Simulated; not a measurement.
# H_i (antibonding, by P) (+1) in a 54-atom cell of BP (F-43m), part 2 of 2

How does the lattice of BP (F-43m) respond to H_i (antibonding, by P) at charge +1, and which states lie at the filling edge? The model is a cell of 54 host atoms with 1 H put in.

Plane-wave PAW DFT, r2SCAN; relaxation and single points of a defect supercell at fixed charge in a uniform background.

So far. Step 2 (Relaxing the atoms, r2SCAN): Among the atoms that came to bonding distance: B17–H55 1.30 Å (from 2.04).

## Step 3: Single point on the relaxed structure

Level of this step: plane-wave PAW DFT, r2SCAN; single point of a charged defect supercell on the structure relaxed with r2SCAN; PAW set soft_1.

This run also reports how far each state near the gap is spread.

File qp1.point/input.yaml:

```yaml
crystal:
  checkpoint: "../qp1.relax.run"
  host: checkpoint
total_charge: 1
basis:
  ecutwfc: 500
  xc_grid: 2
hamiltonian:
  xc: r2scan
  pseudopotentials: { kind: paw, paw: { folder: soft_1 } }
kpoints:
  mp_grid: { grid: [2, 2, 2], shift: [0.5, 0.5, 0.5] }
scf:
  occupations: { method: fixed }
  max_iter: 80
output:
  forces: true
  eigenvalues: true
  charged_corrections:
    epsilon: 9.31
    static_epsilon: 9.42
    defect_position: [0.189277, 0.522611, 0.522611]
  eigenstates: { localisation: true }
  populations: true
  band_densities: [{ bands: [v1, v1] }, { bands: [c1, c1] }]
  write_density: true
  write_potential: true
  volumetric_format: npy
checkpoint:
  read: "../qp1.relax.run"
  write: "../qp1.point.run"
  compress: false
  write_wavefunctions: false
  write_every: 100000
```

The run is started by

```
$ dft run input.yaml --threads 4 --pin off --max-ram 7536MiB --backend cpu --events-out ev --progress --plain --runs-dir out
```

Numbers of over 12 decimals in the logs are rounded to 6 here.

Output:

```text
[...]
crystal.checkpoint: the structure is that of <dir>, a `relax` run, at its step 15: its result, under r2scan at a charge of 1 e; 55 atoms read, 0 with a starting moment; crystal.structure_sha256 for this input is
[...]
Crystal: 55 atoms, lattice volume = 658.912 Å³
Basis set: ecut = 500 eV, 16625 PW (Γ), exchange–correlation on 144×144×144 points (8 copies of the dense FFT grid, shifted against one another)
Bands: 163, of which v1, the nominal top of the filled ones, is band 108 counted from 1 (107 counted from 0)
Symmetry: 1 space group operations
[...]
k-points: 4 of 8 (time reversal used)
[...]
SCF iter   1: F=—  HF=-24773.006386 eV  |F-HF|=—  |Δ(HF+E_count)|=         —  Δρ=4.09e-7  dr2=1.06e-9  dr2_τ=3.54e-11  ethr=1.56e-12  ⟨swp⟩=3.0  Hψ=1536  notcnv=0
[...]
SCF iter   2: F=-24773.006386 eV  HF=-24773.006386 eV  |F-HF|=1.02e-10  |Δ(HF+E_count)|=  1.64e-10  Δρ=2.26e-7  dr2=2.75e-10  dr2_τ=8.53e-12  ethr=1.00e-12  ⟨swp⟩=7.0  Hψ=2952  notcnv=0
SCF 1 converged in 2 iterations: F = -24773.006386 eV  dr2 = 2.75e-10
[...]
SCF converged after 2 iterations
Free energy (F): -24773.006386 eV
[...]
Internal energy: -24773.006386 eV  (E = F + TS)
E sigma→0 (E₀):  -24773.006386 eV
Fermi energy:    8.387484 eV
[...]
--- Forces (eV/Å), atoms counted from 1 ---
  atom   1  B      0.00030148    -0.00045896    -0.00052121
  atom   2  P     -0.00031406    -0.00136770    -0.00047354
  [... 1 atom left out ...]
  atom   4  P      0.00084254    -0.00163476    -0.00040514
  [... 3 atoms left out ...]
  atom   8  P      0.00042895    -0.00099911    -0.00039394
  [... 1 atom left out ...]
  atom  10  P      0.00127834    -0.00220794    -0.00514519
  atom  11  B      0.00047074     0.00097444     0.00081309
  [... 3 atoms left out ...]
  atom  15  B      0.00162963     0.00052535    -0.00026276
  [... 1 atom left out ...]
  atom  17  B     -0.00750196     0.00519072     0.00513036
  [... 11 atoms left out ...]
  atom  29  B     -0.00019857     0.00085191     0.00014997
  [... 3 atoms left out ...]
  atom  33  B     -0.00140786     0.00174812     0.00097239
  [... 12 atoms left out ...]
  atom  46  P     -0.00284746    -0.00033893    -0.00038265
  [... 8 atoms left out ...]
  atom  55  H      0.00974420    -0.00113504     0.00105277
  max |Σ_I F_I| component: 1.08e-2 eV/Å
--- Charged-cell corrections in eV (Makov–Payne, q = +1.000 e, ε = 9.310 of the electrons, 9.420 with the ions) ---
[...]
E_corr1          = +0.256686  (monopole, q²α_M/2εL)
  F Makov-Payne    = n/a  (the rows are of the electrons' constant alone; dft place-levels tells what screens the charge)
[...]
--- Band table (eV) ---
[...]
[... further k-points left out ...]
--- Löwdin populations: 55 sites ---
  site symbol       q [e]
     0      B      3.5884
     1      P      4.3216
  [... 1 atom left out ...]
     3      P      4.3279
  [... 3 atoms left out ...]
     7      P      4.3274
  [... 1 atom left out ...]
     9      P      4.1823
    10      B      3.5894
  [... 3 atoms left out ...]
    14      B      3.5893
  [... 1 atom left out ...]
    16      B      3.4284
  [... 11 atoms left out ...]
    28      B      3.6060
  [... 3 atoms left out ...]
    32      B      3.6067
  [... 12 atoms left out ...]
    45      P      4.3022
  [... 8 atoms left out ...]
    54      H      0.9451
  spilling = 0.008057 (of n_electrons = 216.000000)
--- Band densities, each state counted as filled ---
  window                                       electrons  max residual (eV)  cut levels
  bands: [v1, v1]                               2.000000             3.5e-9           0
  bands: [c1, c1]                               2.000000             2.1e-5           0
```

It took 29 s on 4 threads of Arm Neoverse V1, shared host; peak memory 2.7 GiB.

States next to the filling edge at the first k-point, on the run's own zero (eigenstates.tsv). The participation number counts the atoms that a state is spread over, of 55; bands count from 0.

```csv
spin,band,energy (eV),occupation,participation,largest share on,share
both,102,7.156,2.00,47.6,B31,0.03
both,103,7.468,2.00,53.1,P24,0.02
both,104,7.471,2.00,53.2,P54,0.02
both,105,7.646,2.00,52.4,B45,0.03
both,106,8.386,2.00,52.5,B37,0.02
both,107,8.387,2.00,53.1,B37,0.02
both,108,9.467,0.00,11.1,P10,0.21
both,109,10.472,0.00,53.8,P52,0.02
both,110,10.566,0.00,53.5,P36,0.02
both,111,10.612,0.00,50.2,P14,0.03
both,112,10.831,0.00,49.6,P36,0.03
```

Under r2SCAN at the first k-point of a 2×2×2 shifted mesh, the highest filled state is spread over 53 of 55 atoms, and the lowest empty one, 1.08 eV above it, is spread over 11 of 55 atoms.

Löwdin populations of the atoms near the centre, and their excess over far atoms of the same element, which can also hold differences between inequivalent host sites (the log counts sites from 0):

```csv
atom,distance from the centre (Å),electrons,excess
H55,1.14,0.945,-
P10,1.59,4.182,-0.139
B33,2.09,3.607,0.017
B29,2.10,3.606,0.016
P8,2.23,4.327,0.006
P4,2.24,4.328,0.006
B17,2.28,3.428,-0.162
P46,2.32,4.302,-0.019
```

Smooth density of the highest filled band in the ac plane at fractional y = 0.523, through the centre, with atoms of P within 0.45 Å of it.

Ten steps, logarithmic in the rise over the least value, from '_' (0.01 × 1e-3 Å⁻³) to '@' (9.55 × 1e-3 Å⁻³), each cell a mean:
```
++--==**##%%@@@@%%**--==**%%%%@@@@%%**--==**##%%%%@@%%
##==::==++**%%@@@@%%++--==++**%%@@@@%%++----++**%%@@@@
%%**--..::::++%%@@%%**--..::::++%%@@%%##--....::++%%@@
%%**==..____--**%%%%##==..____--##%%%%##==..____--**%%
****==..__..--++**##**==..____--++####**==..__..--++**
++==--....::::--++++++==----::::--++**++==----::----==
----------======----==++++++++++==--==++++****++++++==
--::==++++******++::==**######%%##++----**##%%%%%%##**
**--==******##%%##++==++**##%%@@@@%%**--++##%%%%@@@@%%
%%++::==++++**%%%%##++++++****%%@@@@##++--++**##%%@@@@
%%**--..::--==**####**++==----++##%%%%**--::--==++##%%
##**--______::++######++==::..--**%%##**--......::++##
**++--::..__..==**##**++--::__::++**##**==::____::==**
++++++====--::::==++++++==--::..--++**++++==--::..--==
==++********++==----==++******++----==++++****++++--::
::==**##%%%%%%##++----++**##%%%%##++--==**##########++
**--==**##%%@@@@%%**--==**##%%@@@@%%++--==**##%%@@@@%%
%%++::==++**%%@@@@%%++::==++**%%@@@@%%++::==++**%%@@@@
%%**--....::++%%@@%%**--..::--++%%@@%%**--..::::++%%@@
%%**==..____==##%%%%##==..____--**%%%%##==..____--**%%
##**==..____--++**##**==..____::++####**==::____::++**
**++==----::::--++++++====----::--++**++==--::....--++
==++++****++++==----==++******++==--====++++++++==----
--==**####%%%%##**----**##%%%%%%##**----++**######**++
```
Columns run along a (9.8 Å), rows up along c (9.8 Å). Atoms in or near the plane, at fractional coordinates: P at (0.29, 0.57).

Smooth density of the lowest empty band in the ac plane at fractional y = 0.523, through the centre, with atoms of P within 0.45 Å of it.

Ten steps, logarithmic in the rise over the least value, from '_' (0.00 Å⁻³) to '@' (0.19 Å⁻³), each cell a mean:
```
..::......________________________________..::::::__..
..........__________________..______________......__..
..........__....____________....____________..........
::::........____________....__..__________....::..__..
----::..::::..__________......____________....::..__..
--==--..::----::______....::::........______..::::__..
--====::--++++==..____..::----::..............::::....
--====::==####**::::--::..::----::::::::::--::::::....
::----::==##%%##--++**++--::::--::::::::----==--......
::::::..--##%%##==##@@%%**==::..........::--====--....
::....__::++####==%%@@@@%%**==::..____....::--==--....
......__..--++++--**@@@@%%##++--..________..::::::....
........__..::--::--**%%####++==::__________......____
........____________--++****++==::__________......____
__......____________..::--====--::____________..______
__........______________..........____________________
____........____..______..::::..______________________
______........__________..::----::..__________________
________........________..::------....________....____
__________............__......::::..............______
____________............__________....::::......______
__....__________........____________..::::::::::..____
............____......______________..::::------..____
..::........__________________________....::----::____
```
Columns run along a (9.8 Å), rows up along c (9.8 Å). Atoms in or near the plane, at fractional coordinates: P at (0.29, 0.57).

Valence density in the ac plane at fractional y = 0.523, through the centre, with atoms of P within 0.45 Å of it. It is the smooth field of the valence electrons, not physical close to the nuclei.

Ten even steps from '_' (0.04 e/Å³) to '@' (0.68 e/Å³), each cell a mean:
```
++::..::==%%@@@@@@**::..::++%%@@@@@@++::..::++%%@@@@@@
##--....::**%%@@@@##--....::**%%@@@@##--....::**%%@@@@
##--..____::**%%@@##==..__..::**%%@@##==..____::++%%@@
++--..______::++****--..______::++##**--..______::==**
--::__________..----::..________::----::..________::--
....__________....::::..............::::..............
............::::::::::::::::------::::..::::--------::
::....::--==++****==::::--==**####++--::::--++######==
==::..::==**%%@@@@%%==::::==%%@@@@@@++--..::++%%@@@@%%
**::....--++%%%%##%%**--::--**%%@@@@##--....--**%%@@@@
##--..____::++########--....--**%%@@##==..__..--**%%@@
++--..______..==##%%##==..__..::++##**==..____..::++##
--::..________..--++++--..______::--==--..______..::--
::::............::::--::............::::..............
::....::::------::::::::::::------::::..::::::------::
--::::--==######++--::::::==**####++--::::::==**####++
++::..::==%%@@@@@@**--..::==##@@@@@@**--..::==%%@@@@@@
##--....::**%%@@@@##--....::++%%@@@@%%==....::**%%@@@@
##==..____::**%%@@##==..__..::++%%@@%%==..__..::++%%@@
**--..______::++##**--..______::++##**==..______::++##
--::..________::----::..________::--==--..________::--
::::..............::::..............::::..............
::..::::::------::::..::::--------::::..::::--------::
--::::--==######++--::::--++######++--::::--++######++
```
Columns run along a (9.8 Å), rows up along c (9.8 Å). Atoms in or near the plane, at fractional coordinates: P at (0.29, 0.57).

From the caveats of place-levels on the r2SCAN run of this state at a 2×2×2 shifted mesh, each cut to its opening words:

- charge +1: how wide its charge is, is not read beside other atoms or cores, and a band state would take no correction
- charge +1: its displacements don't fall off away from the defect: farther atoms stand 0.01 Å off the host's places

## Step 4: What came out

* charge: +1
* total moment: none, the run has no spin polarisation
* energy gained in the first finished relaxation of this state as set up: 3.06 eV, from the start as set up
* largest displacement from the places given at the start: 1.13 Å
* neighbours of H55: B 1.30, P 1.47, P 2.26, B 2.51, B 2.53, P 2.66, P 2.68 Å
* highest filled state at the first k-point: spread over 53 of 55 atoms
* lowest empty state at the first k-point: 1.08 eV above it, spread over 11 of 55 atoms

What this shows: At charge +1 the cell relaxes by 3.06 eV from its start (a figure that depends in part on that start) in its first finished relaxation; after the last one (r2SCAN) atoms stand up to 1.13 Å from the places given at the start; at the first k-point the highest filled state is spread over 53 of 55 atoms and the lowest empty one lies 1.08 eV above it. place-levels (r2SCAN) holds charge +1 at 0 μB, and puts (+1/0) at 1.09 eV (no change of the lowest state) above the valence top, with a gap of 1.47 eV. The energy fell by 3.057 eV from the randomly displaced start; against the sites as typed, H55 ends farthest off, by 1.13 Å, once the mean shift is taken out. H55 ends 1.14 Å from where it was put, so the defect's name tells the start alone. Against a neutral run at the same places, place-levels reads the difference in charge as wide (2.37 Å where it is widest against the cell, wide from 1.38 Å); the carrier so read can be that of either run. What this leaves open: r2SCAN makes the gap too small and tends to spread out bound carriers.

[Logs are printed without paths, hosts, clocks, repeated set-up lines and the standing remarks that a program may print on its own settings, such as how far it seeks lower states.]

[Hosts, paths, dates, database ids (printed as entryN), source tags and the programs' standing remarks are cut or masked in the printed files.]

[A defect's name tells the site on which it was built; relaxed atoms can leave that site.]

[For some hosts the program warned that the k-mesh of the response run may be too coarse for force constants and the static dielectric constant; such warnings are not shown here.]
